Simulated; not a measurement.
# The substitutional impurity Ge_Al in AlN (P6_3mc) at charge −1, part 2 of 2

How does the lattice of AlN (P6_3mc) respond to Ge_Al at charge −1, and which states lie at the filling edge? The model is a cell of 72 host atoms with 1 Al taken out and 1 Ge put in.

Plane-wave PAW DFT, r2SCAN and HSE06; relaxation and single points of a defect supercell at fixed charge in a uniform background.

So far. Step 2 (Relaxation, r2SCAN): Among the bonds that opened: N40–Ge34 1.90 to 2.71 Å.

## 3. Relaxation, HSE06

Level of this step: plane-wave PAW DFT, HSE06; relaxation of all atoms of a supercell at fixed charge in a uniform background; PAW set soft_1.

A change of functional changes the forces, most of all where a carrier localises, so the structure is relaxed again under HSE06.

Input file qm1.hrelax/input.yaml:

```yaml
crystal:
  checkpoint: "../qm1.relax.run"
  host: checkpoint
total_charge: -1
basis:
  ecutwfc: 420
  xc_grid: 2
hamiltonian:
  xc: hse06
  pseudopotentials: { kind: paw, paw: { folder: soft_1 } }
kpoints:
  mp_grid: { grid: [1, 1, 1], shift: [0.25, 0.25, 0.25] }
scf:
  occupations: { method: fixed }
  max_iter: 60
output:
  forces: true
  charged_corrections:
    epsilon: [4.49, 4.49, 4.72]
    static_epsilon: [8.15, 8.15, 9.65]
    defect_position: [0.444444, 0.555556, 0.499602]
relax:
  f_tol: 0.03
  max_steps: 40
  escape_saddle: false
checkpoint:
  write: "../qm1.hrelax.run"
  compress: false
  write_wavefunctions: true
  write_every: 100000
```

The run is started by

```bash
$ dft run input.yaml --threads 8 --pin off --max-ram 18841MiB --backend cpu --events-out ev --progress --plain --runs-dir out
```

Numbers of over 12 decimals in the logs are rounded to 6 here.

The log of the run:

```text
[...]
Warning: kpoints.mp_grid.shift: disabling space-group detection — at a shift other than 0 and half a step a hybrid functional's run that is held to the crystal's symmetry can end above its lowest state, and by default nothing tells of it, so the full k-mesh [...]
crystal.checkpoint: the structure is that of <dir>, a `relax` run, at its step 12: its result, under r2scan at a charge of -1 e; 72 atoms read, 0 with a starting moment; this deck's functional is hse06; no density is read with it (checkpoint.read); [...]
exact exchange: scf.exx.singularity resolves to wigner_seitz, which cuts the screened interaction at the faces of the exchange supercell's Wigner-Seitz cell, so that each pair interacts once, at the shortest of its separations (the periodic images that this [...]
[...]
davidson cushion auto → on  (no smearing: the cushion is to keep the highest requested band from converging to the state above it; pin scf.eigensolver.cushion to override)
Crystal: 72 atoms, lattice volume = 748.907 Å³
Basis set: ecut = 420 eV, 14685 PW (Γ), exchange–correlation on 128×128×144 points (8 copies of the dense FFT grid, shifted against one another)
Bands: 222, of which v1, the nominal top of the filled ones, is band 150 counted from 1 (149 counted from 0)
Symmetry: 1 space group operations
k-points: 1
[...]
SCF iter   1: F=—  HF=-37065.016966 eV  |F-HF|=—  |Δ(HF+E_count)|=         —  Δρ=1.36e-1  dr2=1.67e2  ethr=1.00e-1  ⟨swp⟩=5.0  Hψ=849  notcnv=0
[...]
SCF iter  12: F=-37015.822645 eV  HF=-37015.822645 eV  |F-HF|=2.99e-8  |Δ(HF+E_count)|=   8.64e-8  Δρ=3.49e-6  dr2=8.24e-8  ethr=1.02e-10  ⟨swp⟩=4.0  Hψ=566  notcnv=0
SCF 1 converged in 12 iterations: F = -37015.822645 eV  dr2 = 8.24e-8
[...]
Exchange kernel: α = 0.2500, screened, ω = 0.2079 Å⁻¹, Wigner–Seitz truncation, v(0) = 858.6100 eV·Å³, q-mesh 1×1×1, nearest image of the exchange supercell L = 9.32 Å, pair-density grid 45×45×48, without the augmentation charges, whose exchange is taken in [...]
Frozen-core exchange: fock
[...]
SCF iter   7: F=-37033.101307 eV  HF=-37033.101318 eV  |F-HF|=1.08e-5  |Δ(HF+E_count)|=   9.38e-5  Δρ=3.75e-5  dr2=1.78e-5  ethr=3.30e-8  ⟨swp⟩=4.0  Hψ=741  notcnv=0
SCF 2 stopped early in 7 iterations: F = -37033.101307 eV  dr2 = 1.78e-5
  Residual-converged pass: ⟨swp⟩=4.0  Hψ=568  notcnv=0  max |occ|·‖R‖ = 3.3e-6 eV (tolerance 6.7e-6 eV)  dr2=1.80e-5  dr2_onsite=1.73e-6  max |Δocc| = 0.0e0
hybrid outer 1: dexx = +1.080e-1 eV, tail = 9.29e-5 eV
SCF iter   1: F=—  HF=-37033.100801 eV  |F-HF|=—  |Δ(HF+E_count)|=         —  Δρ=2.50e-5  dr2=2.85e-6  ethr=1.55e-7  ⟨swp⟩=6.0  Hψ=543  notcnv=0
[...]
SCF iter   3: F=-37033.100802 eV  HF=-37033.100802 eV  |F-HF|=2.79e-8  |Δ(HF+E_count)|=   1.23e-7  Δρ=5.11e-6  dr2=9.92e-8  ethr=2.95e-10  ⟨swp⟩=5.0  Hψ=572  notcnv=0
SCF 3 converged in 3 iterations: F = -37033.100802 eV  dr2 = 9.92e-8
[...]
hybrid outer 2: dexx = +1.372e-6 eV, tail = 2.31e-7 eV, Δε = 1.36e-3 eV (about 8.62e-5 eV left of the loop's levels), ΔF = 1.50e-2 eV/Å (tail 1.92e-3)
relax step   1: F+E_penalty+E_count = -37033.10080206 eV  Δ(F+E_penalty+E_count) = +0.000e0 eV  max|allowed force component| = 1.028e-1 eV/Å  Δτ_max = 0.0000 Å  (22 SCF iters, accepted)
[...]
relax step   2: F+E_penalty+E_count = -37033.10189440 eV  Δ(F+E_penalty+E_count) = -1.092e-3 eV  max|allowed force component| = 5.988e-2 eV/Å  Δτ_max = 0.0035 Å  (10 SCF iters, accepted)
[...]
relax step   3: F+E_penalty+E_count = -37033.10257645 eV  Δ(F+E_penalty+E_count) = -6.821e-4 eV  max|allowed force component| = 2.422e-2 eV/Å  Δτ_max = 0.0064 Å  (11 SCF iters, accepted)
hybrid SCF converged: 2 outer / 11 inner (+0 warm-up), last move |dexx| = 1.17e-7 eV, tail = 4.06e-8 eV
Stability not checked: this state was not tested for a lower state beside it, because the functional holds exact exchange (a hybrid, or Hartree-Fock), whose exchange loop this test does not read (fock_operator; see scf.lower_state_search)
Free energy (F): -37033.102576 eV
[...]
Internal energy: -37033.102576 eV  (E = F + TS)
E sigma→0 (E₀):  -37033.102576 eV
Fermi energy:    9.320591 eV
[...]
--- Forces (eV/Å), atoms counted from 1 ---
  atom   1  Al     0.00007608     0.00046903    -0.00042268
  atom   2  Al     0.00004360    -0.00016936    -0.00164644
  [... 8 atoms left out ...]
  atom  11  N     -0.00932471    -0.00452335    -0.00023389
  [... 14 atoms left out ...]
  atom  26  Al     0.00016994    -0.00004157    -0.00157170
  [... 7 atoms left out ...]
  atom  34  Ge    -0.00114800    -0.00075264    -0.01451182
  atom  35  N      0.01048834    -0.00494459     0.00034995
  [... 4 atoms left out ...]
  atom  40  N      0.00064524     0.00117508     0.02420854
  [... 1 atom left out ...]
  atom  42  Al     0.00020154     0.00021764    -0.00141591
  atom  43  N      0.00028787     0.01011285     0.00190166
  [... 14 atoms left out ...]
  atom  58  Al     0.00004554    -0.00036856    -0.00218355
  [... 7 atoms left out ...]
  atom  66  Al    -0.00011356     0.00044014    -0.00195577
  [... 6 atoms left out ...]
  max |Σ_I F_I| component: 5.62e-4 eV/Å
[...]
--- Band table (eV) ---
[...]
guard bands above this table: 21 of the run's 222 bands. The solve was not asked for them (output.publish_guard_bands: true or output.eigenvalues: true publishes all)
--- Relaxed structure (3 steps of the walk, 3 accepted, 0 SCFs on fresh bases) ---
  F+E_penalty+E_count = -37033.10257645 eV   max|allowed force component| = 2.422e-2 eV/Å
  atoms:
    - { symbol: Al, position: [0.221633, 0.110086, 0.250346] }
    - { symbol: Al, position: [0.112153, 0.224420, 0.497957] }
    [... 8 atoms left out ...]
    - { symbol: N, position: [0.214732, 0.440802, 0.426022] }
    [... 14 atoms left out ...]
    - { symbol: Al, position: [0.445416, 0.224688, 0.497756] }
    [... 7 atoms left out ...]
    - { symbol: Ge, position: [0.443679, 0.555720, 0.504158] }
    - { symbol: N, position: [0.558288, 0.441509, 0.426534] }
    [... 4 atoms left out ...]
    - { symbol: N, position: [0.444558, 0.555252, 0.777133] }
    [... 1 atom left out ...]
    - { symbol: Al, position: [0.445514, 0.887683, 0.497718] }
    - { symbol: N, position: [0.558851, 0.784788, 0.426160] }
    [... 14 atoms left out ...]
    - { symbol: Al, position: [0.775094, 0.554339, 0.497723] }
    [... 7 atoms left out ...]
    - { symbol: Al, position: [0.775323, 0.887566, 0.497959] }
    [... 6 atoms left out ...]
```

It took 3.5 min on 8 threads of Arm Neoverse V1, shared host; peak memory 2 GiB; 27 min of CPU time.

Relaxation path:

```
step  energy less that of the first step (eV)  largest force component (eV/Å)
   1                                   0.0000                          0.1028
   2                                  -0.0011                          0.0599
   3                                  -0.0018                          0.0242
```

The largest force component ends at 0.0242 eV/Å, within the tolerance of 0.03 eV/Å. The energy fell by 0.00 eV.

Neighbours of Ge34 at the end:

```
atom  distance (Å)
 N35         2.002
 N11         2.005
 N43         2.005
 N40         2.718
Al10         3.084
Al42         3.086
 Al2         3.089
Al66         3.092
Al26         3.094
Al58         3.096
Al13         3.127
Al45         3.129
Al37         3.136
```

## 4. Single point

This run also reports how far each state near the gap is spread.

Input file qm1.hyb/input.yaml:

```yaml
crystal:
  checkpoint: "../qm1.hrelax.run"
  host: checkpoint
total_charge: -1
basis:
  ecutwfc: 420
  xc_grid: 2
hamiltonian:
  xc: hse06
  pseudopotentials: { kind: paw, paw: { folder: soft_1 } }
kpoints:
  mp_grid: { grid: [1, 1, 1], shift: [0.25, 0.25, 0.25] }
scf:
  occupations: { method: fixed }
  max_iter: 60
output:
  forces: true
  charged_corrections:
    epsilon: [4.49, 4.49, 4.72]
    static_epsilon: [8.15, 8.15, 9.65]
    defect_position: [0.444444, 0.555556, 0.499602]
  eigenvalues: true
  eigenstates: { localisation: true }
  populations: true
checkpoint:
  read: "../qm1.hrelax.run"
  write: "../qm1.hyb.run"
  compress: false
  write_wavefunctions: false
  write_every: 100000
```

The log of the run:

```text
[...]
Crystal: 72 atoms, lattice volume = 748.907 Å³
Basis set: ecut = 420 eV, 14685 PW (Γ), exchange–correlation on 128×128×144 points (8 copies of the dense FFT grid, shifted against one another)
Bands: 222, of which v1, the nominal top of the filled ones, is band 150 counted from 1 (149 counted from 0)
Symmetry: 1 space group operations
k-points: 1
[...]
Stability of the state it starts from, as read at its close in the unpolarized treatment: not read, because the functional holds exact exchange (a hybrid, or Hartree-Fock), whose exchange loop this test does not read (fock_operator)
[...]
Frozen-core exchange: fock
[...]
SCF iter   2: F=-37033.102576 eV  HF=-37033.102576 eV  |F-HF|=3.73e-9  |Δ(HF+E_count)|=   4.75e-9  Δρ=9.24e-7  dr2=5.42e-9  ethr=6.14e-12  ⟨swp⟩=4.0  Hψ=621  notcnv=0
SCF 1 converged in 2 iterations: F = -37033.102576 eV  dr2 = 5.42e-9
[...]
[... 1 atom left out ...]
  atom  42  Al     0.00019590     0.00022461    -0.00138717
  atom  43  N      0.00029284     0.00998002     0.00197510
  [... 14 atoms left out ...]
  atom  58  Al     0.00005494    -0.00036718    -0.00215678
  [... 7 atoms left out ...]
  atom  66  Al    -0.00010764     0.00044911    -0.00192879
  [... 6 atoms left out ...]
  max |Σ_I F_I| component: 6.22e-5 eV/Å
[...]
F Makov-Payne    = n/a  (the rows are of the electrons' constant alone; dft place-levels tells what screens the charge)
[...]
--- Band table (eV) ---
[...]
--- Löwdin populations: 72 sites ---
  site symbol       q [e]
     0     Al      1.8905
     1     Al      1.9034
  [... 8 atoms left out ...]
    10      N      5.9712
  [... 14 atoms left out ...]
    25     Al      1.8999
  [... 7 atoms left out ...]
    33     Ge     13.4016
    34      N      5.9712
  [... 4 atoms left out ...]
    39      N      6.1024
  [... 1 atom left out ...]
    41     Al      1.9001
    42      N      5.9708
  [... 14 atoms left out ...]
    57     Al      1.8999
  [... 7 atoms left out ...]
    65     Al      1.9032
  [... 6 atoms left out ...]
  spilling = 0.008230 (of n_electrons = 300.000000)
[key lines of the parts left out:]
Free energy (F): -37033.102576 eV
Fermi energy:    9.320592 eV
```

It took 58 s on 8 threads; peak memory 2.1 GiB.

States next to the filling edge at the first k-point, on the run's own zero (eigenstates.tsv). The participation number counts the atoms that a state is spread over, of 72; bands count from 0.

```
spin  band  energy (eV)  occupation  participation  largest share on  share
both   144        5.985        2.00           36.6               N39   0.08
both   145        6.134        2.00           15.8               N40   0.15
both   146        6.235        2.00           11.7               N36   0.24
both   147        6.272        2.00           10.9               N40   0.21
both   148        6.527        2.00           12.1               N40   0.22
both   149        9.321        2.00            5.9              Ge34   0.32
both   150       12.512        0.00           19.6              Ge34   0.18
both   151       12.679        0.00           19.1              Ge34   0.18
both   152       13.075        0.00           57.4              Ge34   0.04
both   153       13.174        0.00           64.8              Ge34   0.03
both   154       13.293        0.00           63.3              Al18   0.03
```

Under HSE06 at one point at (¼, ¼, ¼), the highest filled state is spread over 6 of 72 atoms, and the lowest empty one, 3.19 eV above it, is spread over 20 of 72 atoms.

Valence electrons by atom (Löwdin), nearest atoms first, with the excess over far atoms of the same element, which can also hold differences between inequivalent host sites (the log counts sites from 0):

```
atom  distance from the centre (Å)  electrons  excess
Ge34                          0.05     13.402       -
 N35                          1.98      5.971  -0.086
 N43                          1.99      5.971  -0.087
 N11                          1.99      5.971  -0.086
 N40                          2.76      6.102   0.045
Al58                          3.09      1.900   0.007
Al26                          3.09      1.900   0.007
Al66                          3.09      1.903   0.010
```

## 5. Results

```
charge                                                                 : −1
total moment                                                           : none, the run has no spin polarisation
energy gained in the first finished relaxation of this state as set up : 4.52 eV, from the randomly displaced start
largest displacement from the ideal sites (HSE06)                      : 0.86 Å, counted against the far atoms
neighbours of Ge34 (HSE06)                                             : N 2.00, N 2.00, N 2.01, N 2.72, Al 3.08, Al 3.09, Al 3.09, Al 3.09, Al 3.09, Al 3.10, Al 3.13, Al 3.13, Al 3.14 Å
move of Ge34 off its site                                              : 0.04 Å
highest filled state at the first k-point                              : spread over 6 of 72 atoms
lowest empty state at the first k-point                                : 3.19 eV above it, spread over 20 of 72 atoms
```

**Reading.** At charge −1 the cell relaxes by 4.52 eV from its start (a figure that depends in part on that start) in its first finished relaxation; after the last one (HSE06) atoms stand up to 0.86 Å from the ideal sites; at the first k-point the highest filled state is spread over 6 of 72 atoms and the lowest empty one lies 3.19 eV above it. The energy fell by 4.523 eV from the randomly displaced start; against the sites as typed, N40 ends farthest off, by 0.85 Å, once the mean shift is taken out. Under HSE06, from the first step to the last the energy fell by 0.002 eV, and the largest move was 0.010 Å (N43). Limits: one k-point off the zone centre stands for the whole zone.

[Logs are printed without paths, hosts, clocks, repeated set-up lines and the standing remarks that a program may print on its own settings, such as how far it seeks lower states.]

[Hosts, paths, dates, database ids (printed as entryN), source tags and the programs' standing remarks are cut or masked in the printed files.]

[A defect's name tells the site on which it was built; relaxed atoms can leave that site.]

[For some hosts the program warned that the k-mesh of the response run may be too coarse for force constants and the static dielectric constant; such warnings are not shown here.]
